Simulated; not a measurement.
# Cost against accuracy in the optics of SnSe, part 2 of 2

Aim: to see which settings the spectrum of SnSe depends on, and what each costs. The cell comes from an older database entry, whose edges can differ from later determinations, mostly by under a per cent.

DFT, PBE, plane-wave PAW, default files, scalar-relativistic, independent-particle optical response without local fields.

So far, electronic dielectric constant ε∞, mean over x, y and z (by symmetry where fewer were run): step 2 (spectrum, PBE, no local fields) 21.3; step 5 (static response with local fields, r2SCAN) 17.0.

The database entry behind the starting cell differs from later determinations by our own check (an axis about 0.9 % long against later determinations), so it need not match the best structure at ambient conditions.

## 6. Spin-orbit coupling

Spin-orbit coupling splits p, d and f bands, most on heavy atoms, and doubles the states to solve for.

This step: DFT, PBE, plane-wave PAW, default files, with spin-orbit coupling, independent-particle optical response without local fields.

Contents of input.yaml:

```yaml
crystal:
  lattice:
    - [11.42, 0.0, 0.0]
    - [0.0, 4.19, 0.0]
    - [0.0, 0.0, 4.46]
  atoms:
    - { symbol: Sn, position: [0.877, 0.75, 0.909] }
    - { symbol: Sn, position: [0.623, 0.25, 0.409] }
    - { symbol: Sn, position: [0.377, 0.75, 0.591] }
    - { symbol: Sn, position: [0.123, 0.25, 0.091] }
    - { symbol: Se, position: [0.643, 0.75, 0.984] }
    - { symbol: Se, position: [0.857, 0.25, 0.484] }
    - { symbol: Se, position: [0.143, 0.75, 0.516] }
    - { symbol: Se, position: [0.357, 0.25, 0.016] }
kpoints:
  mp_grid: { grid: [2, 5, 5] }
scf:
  occupations: { method: fixed }
hamiltonian:
  xc: pbe
  pseudopotentials: { kind: paw_fr }
magnetization:
  noncollinear: true
  spin_orbit: true
output:
  optics:
    e_range: [0, 14]
    de: 0.05
    sigma: 0.1
    nscf_kmesh: { grid: [2, 6, 6] }
    bands: { spectra_wanted_up_to: 14 }
```

The run is started by

```
$ dft run input.yaml --threads 4 --pin off --max-ram 8192MiB --backend cpu --events-out ev --progress --plain --runs-dir out
```

Numbers of over 12 decimals in the logs are rounded to 6 here.

The log of the run:

```text
Engine: dft, aarch64-unknown-linux-gnu
Pseudopotentials: kind: paw_fr
Pseudopotential: Sn, paw_fr, valence charge 14, recommended cutoff 420 eV (normal), Sn.paw#standard-fr
Pseudopotential: Se, paw_fr, valence charge 16, recommended cutoff 420 eV (normal), Se.paw#standard-fr
Functional definition: PBE
  parameter kappa = 0.804
  parameter beta = 0.066725
  exchange = pbe_x(kappa = kappa, mu = beta*pi^2/3)
  correlation = pbe_c(beta = beta)
non-collinear run that drives no moment, with spin-orbit: no starting moment large enough to seed its density (crystal.atoms[].spin), no starting occupations that ask for one, no magnetisation constraint and no magnetic field, so the semilocal B_xc is pinned to zero
Crystal: 8 atoms, lattice volume = 213.410 Å³
Basis set: ecut = 420 eV, 4163 PW (Γ)
Bands: 144, of which v1, the nominal top of the filled ones, is band 120 counted from 1 (119 counted from 0)
Symmetry: 8 space group operations + 8 with time reversal
Magnetic group: BNS 62.442 (UNI 540), of the structure as read, at distance tolerance 6.0e-5 Å
k-points: 18 of 50
Projection manifold: j_resolved (fully-relativistic pseudo-atomic orbitals)
Non-local potential: Sn, projectors of the file, l = 0: 2, l = 1: 4, l = 2: 4, l = 3: 4
Non-local potential: Se, projectors of the file, l = 0: 2, l = 1: 4, l = 2: 6, l = 3: 2
PAW form: soft (Blöchl's): semilocal exchange-correlation on the pseudo side does not see the compensation charge
PAW one-centre angular grid: Sn, 590 points (default); XC on 64 Gauss nodes
PAW one-centre angular grid: Se, 590 points (default); XC on 96 Gauss nodes
Initial density: superposition of atomic densities (chi_scale 0.1, normalization cell, long waves kept (reshape's long-wave potential 0.01 eV rms))
Initial wavefunctions: pseudopotential atomic-orbital guess
Functional: x = pbe(κ = 0.804, μ = 0.219515), c = pbe(β = 0.066725)
SCF iter   1: F=—  HF=-45986.482521 eV  |F-HF|=—  |Δ(HF+E_count)|=         —  Δρ=2.89e-2  dr2=2.38e0  dr2_m=0.00e0 (ungated)  ethr=3.10e-3  |M|=0.00e0 ∫|m|=0.00e0 μB  |m|>n=0.0e0 m-floor=0.0e0 τ_xc=0.0e0  β_m=0.30  ⟨swp⟩=4.7  Hψ=4438  notcnv=0  defer=338
preconditioner: auto → Resta (q_TF=auto, 2.479 Å⁻¹)  ε∞=4.5  [insulator: Δε(μ)=0.582 eV  Ē_g=8.648 eV  n_scr=56 (ndim 8)  ℏωp=16.1 eV  f_vac=0.000  ε∞_Penn≈4.5]
spin=Noncollinear: Resta preconditioning applied to the charge; magnetization (m_x, m_y, m_z) channels mix plain (no charge-response kernel on spin).
SCF iter   2: F=—  HF=-45986.019015 eV  |F-HF|=—  |Δ(HF+E_count)|=   4.64e-1  Δρ=1.96e-2  dr2=9.44e-1  dr2_m=0.00e0 (ungated)  ethr=1.98e-3  |M|=0.00e0 ∫|m|=0.00e0 μB  |m|>n=0.0e0 m-floor=0.0e0 τ_xc=0.0e0  β_m=0.54  ⟨swp⟩=2.0  Hψ=1536  notcnv=0  defer=348
SCF iter   3: F=—  HF=-45985.739895 eV  |F-HF|=—  |Δ(HF+E_count)|=   2.79e-1  Δρ=5.45e-3  dr2=5.04e-2  dr2_m=0.00e0 (ungated)  ethr=7.87e-4  |M|=0.00e0 ∫|m|=0.00e0 μB  |m|>n=0.0e0 m-floor=0.0e0 τ_xc=0.0e0  β_m=0.67  ⟨swp⟩=3.6  Hψ=1774  notcnv=0  defer=360
SCF iter   4: F=—  HF=-45985.733415 eV  |F-HF|=—  |Δ(HF+E_count)|=   6.48e-3  Δρ=1.18e-3  dr2=3.95e-3  dr2_m=0.00e0 (ungated)  ethr=4.20e-5  |M|=0.00e0 ∫|m|=0.00e0 μB  |m|>n=0.0e0 m-floor=0.0e0 τ_xc=0.0e0  β_m=0.71  ⟨swp⟩=3.2  Hψ=2168  notcnv=0  defer=360
SCF iter   5: F=—  HF=-45985.734286 eV  |F-HF|=—  |Δ(HF+E_count)|=   8.72e-4  Δρ=4.29e-4  dr2=3.63e-4  dr2_m=0.00e0 (ungated)  ethr=3.29e-6  |M|=0.00e0 ∫|m|=0.00e0 μB  |m|>n=0.0e0 m-floor=0.0e0 τ_xc=0.0e0  β_m=0.85  ⟨swp⟩=2.0  Hψ=1527  notcnv=0  defer=360
SCF iter   6: F=—  HF=-45985.734596 eV  |F-HF|=—  |Δ(HF+E_count)|=   3.10e-4  Δρ=1.04e-4  dr2=2.72e-5  dr2_m=0.00e0 (ungated)  ethr=3.03e-7  |M|=0.00e0 ∫|m|=0.00e0 μB  |m|>n=0.0e0 m-floor=0.0e0 τ_xc=0.0e0  β_m=0.88  ⟨swp⟩=2.5  Hψ=2004  notcnv=0  defer=356
SCF iter   7: F=—  HF=-45985.734624 eV  |F-HF|=—  |Δ(HF+E_count)|=   2.72e-5  Δρ=2.44e-5  dr2=1.24e-6  dr2_m=0.00e0 (ungated)  ethr=2.27e-8  |M|=0.00e0 ∫|m|=0.00e0 μB  |m|>n=0.0e0 m-floor=0.0e0 τ_xc=0.0e0  β_m=0.94  ⟨swp⟩=2.3  Hψ=2106  notcnv=0  defer=330
SCF iter   8: F=—  HF=-45985.734605 eV  |F-HF|=—  |Δ(HF+E_count)|=   1.85e-5  Δρ=5.60e-6  dr2=5.45e-8  dr2_m=0.00e0 (ungated)  ethr=1.03e-9  |M|=0.00e0 ∫|m|=0.00e0 μB  |m|>n=0.0e0 m-floor=0.0e0 τ_xc=0.0e0  β_m=0.97  ⟨swp⟩=2.9  Hψ=2046  notcnv=0  defer=330
SCF iter   9: F=—  HF=-45985.734605 eV  |F-HF|=—  |Δ(HF+E_count)|=   5.85e-8  Δρ=1.61e-6  dr2=5.73e-9  dr2_m=0.00e0 (ungated)  ethr=4.54e-11  |M|=0.00e0 ∫|m|=0.00e0 μB  |m|>n=0.0e0 m-floor=0.0e0 τ_xc=0.0e0  β_m=0.89  ⟨swp⟩=2.0  Hψ=1863  notcnv=0  defer=330
SCF iter  10: F=—  HF=-45985.734605 eV  |F-HF|=—  |Δ(HF+E_count)|=    0.00e0  Δρ=4.65e-7  dr2=3.96e-10  dr2_m=0.00e0 (ungated)  ethr=4.78e-12  |M|=0.00e0 ∫|m|=0.00e0 μB  |m|>n=0.0e0 m-floor=0.0e0 τ_xc=0.0e0  β_m=0.93  ⟨swp⟩=2.0  Hψ=2175  notcnv=0  defer=330
SCF iter  11: F=—  HF=-45985.734605 eV  |F-HF|=—  |Δ(HF+E_count)|=  6.04e-10  Δρ=1.18e-7  dr2=3.50e-11  dr2_m=0.00e0 (ungated)  ethr=1.00e-12  |M|=0.00e0 ∫|m|=0.00e0 μB  |m|>n=0.0e0 m-floor=0.0e0 τ_xc=0.0e0  β_m=0.96  ⟨swp⟩=3.0  Hψ=1851  notcnv=0  defer=330
SCF iter  12: F=-45985.734605 eV  HF=-45985.734605 eV  |F-HF|=0.00e0  |Δ(HF+E_count)|=  3.64e-11  Δρ=3.00e-8  dr2=2.49e-12  dr2_m=0.00e0 (ungated)  ethr=1.00e-12  |M|=0.00e0 ∫|m|=0.00e0 μB  |m|>n=0.0e0 m-floor=0.0e0 τ_xc=0.0e0  ⟨swp⟩=11.7  Hψ=6531  notcnv=0
SCF 1 converged in 12 iterations: F = -45985.734605 eV  dr2 = 2.49e-12
[...]
NSCF: frozen V_eff on 32 k-points
```

It took 18 min on 4 threads of Arm Neoverse V1, shared host; peak memory 3.9 GiB.

In the SCF lines HF is the Harris–Foulkes energy and dr2 the Hartree energy of the density residual, in eV; the loop may stop once dr2 is under the threshold and the program's other checks hold. Hψ counts applications of the Hamiltonian.

The run was cut off at the time limit after its SCF cycle had converged; no result of it is taken.

## 7. The ladder

Missteps, static runs and runs along another axis are left out of this table.

Times are for 4 threads of Arm Neoverse V1, shared host. The runs compared:

| no. | run | electronic dielectric constant ε∞, mean over x, y and z (by symmetry where fewer were run) | least direct gap on the mesh (eV) | absorption onset, first axis (α over 10⁴ cm⁻¹, or the direct gap if that lies higher) (eV) | main peak of Im epsilon, first axis (eV) | time | memory (GiB) |
| --- | --- | --- | --- | --- | --- | --- | --- |
| 1 | spectrum | 21.32 | 0.7155 | 1.121 | 1.947 | 3.7 min | 2.7 |
| 2 | functional LDA | 22.57 | 0.6683 | 1.095 | 1.885 | 3.6 min | 2.7 |
| 3 | functional r2SCAN | 17.21 | 0.9944 | 1.332 | 2.250 | 5.6 min | 3.3 |

## 8. Outcome

```yaml
electronic_dielectric_constant_eps_infinity_mean_over_x_y_and_z_by_symmetry_where_fewer_were_run_independent_particles: 21.3
absorption_onset_first_axis_alpha_over_1e4_cm_minus1_or_the_direct_gap_if_that_lies_higher: 1.12 eV
main_peak_of_im_epsilon_first_axis: 1.95 eV
photocurrent_from_vertical_transitions_in_a_film_500_nm_thick_on_a_perfect_mirror_two_passes_am1p5g_no_front_reflection_all_carriers_collected: 55.8 mA/cm²
electronic_dielectric_constant_eps_infinity_mean_over_x_y_and_z_by_symmetry_where_fewer_were_run_static_response_with_local_fields_r2scan: 17.0
```

ε∞ moves most in “functional r2SCAN” (-19 %) and “functional LDA” (+6 %). The absorption coefficient passes 10⁴ cm⁻¹ only at 1.12 eV, 0.41 eV above the least direct gap: the lowest transitions are weak or forbidden for this polarisation, or few states take part. Across the runs of step 7 the electronic dielectric constant ε∞, mean over x, y and z (by symmetry where fewer were run) runs from 17.2 (functional r2SCAN) to 22.6 (functional LDA), while the wall time spans a factor of 1.6. In the base spectrum excitons and phonon-assisted transitions are missing, and so are local fields; PBE gaps are as a rule too small, which pulls the onset down and ε∞ up. In the base run ε includes the program's bounded estimate of what the bands above those summed add. Spin-orbit coupling is left out of the base run although heavy atoms are present. Besides steps told in other documents, this task had 1 step that ran out of time; those not told in a step above aren't shown.

[Logs are printed without paths, hosts, clocks, repeated set-up lines and the standing remarks that a program may print on its own settings, such as how far it seeks lower states.]

[Hosts, paths, dates, database ids (printed as entryN), source tags and the programs' standing remarks are cut or masked in the printed files.]
